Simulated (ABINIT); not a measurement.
Two runs on LiF (P6_3mc).

```
Li F
1.0
     3.06094    0.00000    0.00000
    -1.53047    2.65085    0.00000
     0.00000    0.00000    4.80732
Li F
2 2
Direct
  0.33333 0.66667 0.38115
  0.66667 0.33333 0.88115
  0.33333 0.66667 0.99384
  0.66667 0.33333 0.49384
```

The cell and positions are those that the Materials Project relaxed with its own functionals (PBE, PBE+U or r2SCAN), kept fixed. This is not the form that LiF usually takes at ambient conditions.

The first (ABINIT, G0W0 on LDA, norm-conserving files, 3×3×2 mesh, 35 bands, screening to 106.1 eV, Godby-Needs plasmon pole) moved the gap on the mesh from 7.63 eV to 12.26 eV.

Q: What gap does the second give (ABINIT, evGW0 on LDA, norm-conserving files, 3×3×2 mesh, 35 bands, screening to 106.1 eV, Godby-Needs plasmon pole, carried to self-consistency)?

12.93 eV, that is +0.68 eV from the first. Updating the levels in G widens the gap a little.

The 3×3×2 mesh is coarse for this cell, which bears on the long-range parts of exchange and screening.

Measured cost of this study's runs, whether or not they are used above (ABINIT, LDA, LiF, 4 atoms, cutoff 36 Ha), all on 4 MPI ranks of Arm Neoverse V1, shared host:

| run | k-mesh | bands | screening cutoff | frequencies | runs | wall time |
| --- | --- | --- | --- | --- | --- | --- |
| SCF | 6×6×4 | – | – | – | 1 | 7.9 s |
| states at fixed density | 3×3×2 | 39 | – | – | 1 | 4.3 s |
| screening | 3×3×2 | 35 | 3.9 Ha | plasmon pole | 1 | 3.3 s |
| G0W0 self-energy | 3×3×2 | 35 | 3.9 Ha | plasmon pole | 1 | 2.2 s |
| evGW0 self-energy, one cycle | 3×3×2 | 35 | 3.9 Ha | plasmon pole | 3 | 11 s each |

Each time is that of one step. Some steps read the files of earlier runs, which need not all be listed here.

[Paths, hosts, dates, memory and timing lines, banners, echoed tables and standing remarks are left out of the program output.]

[Logs are printed without paths, hosts, clocks, repeated set-up lines and the standing remarks that a program may print on its own settings, such as how far it seeks lower states.]

[Runs of the session that timed out or met a known fault of the program may be left out.]

[Hosts, paths, dates, database ids (printed as entryN), source tags and the programs' standing remarks are cut or masked in the printed files.]

[G0W0 gaps are taken among the corrected bands and points alone; a level outside them can change the order at an edge.]

[Where the unnamed code stands beside ABINIT at settings called matched, ABINIT's density can come from a denser mesh and the files from another edition; pairs whose starting gaps differed by over 0.03 eV were left out, so agreement reads better than it is.]
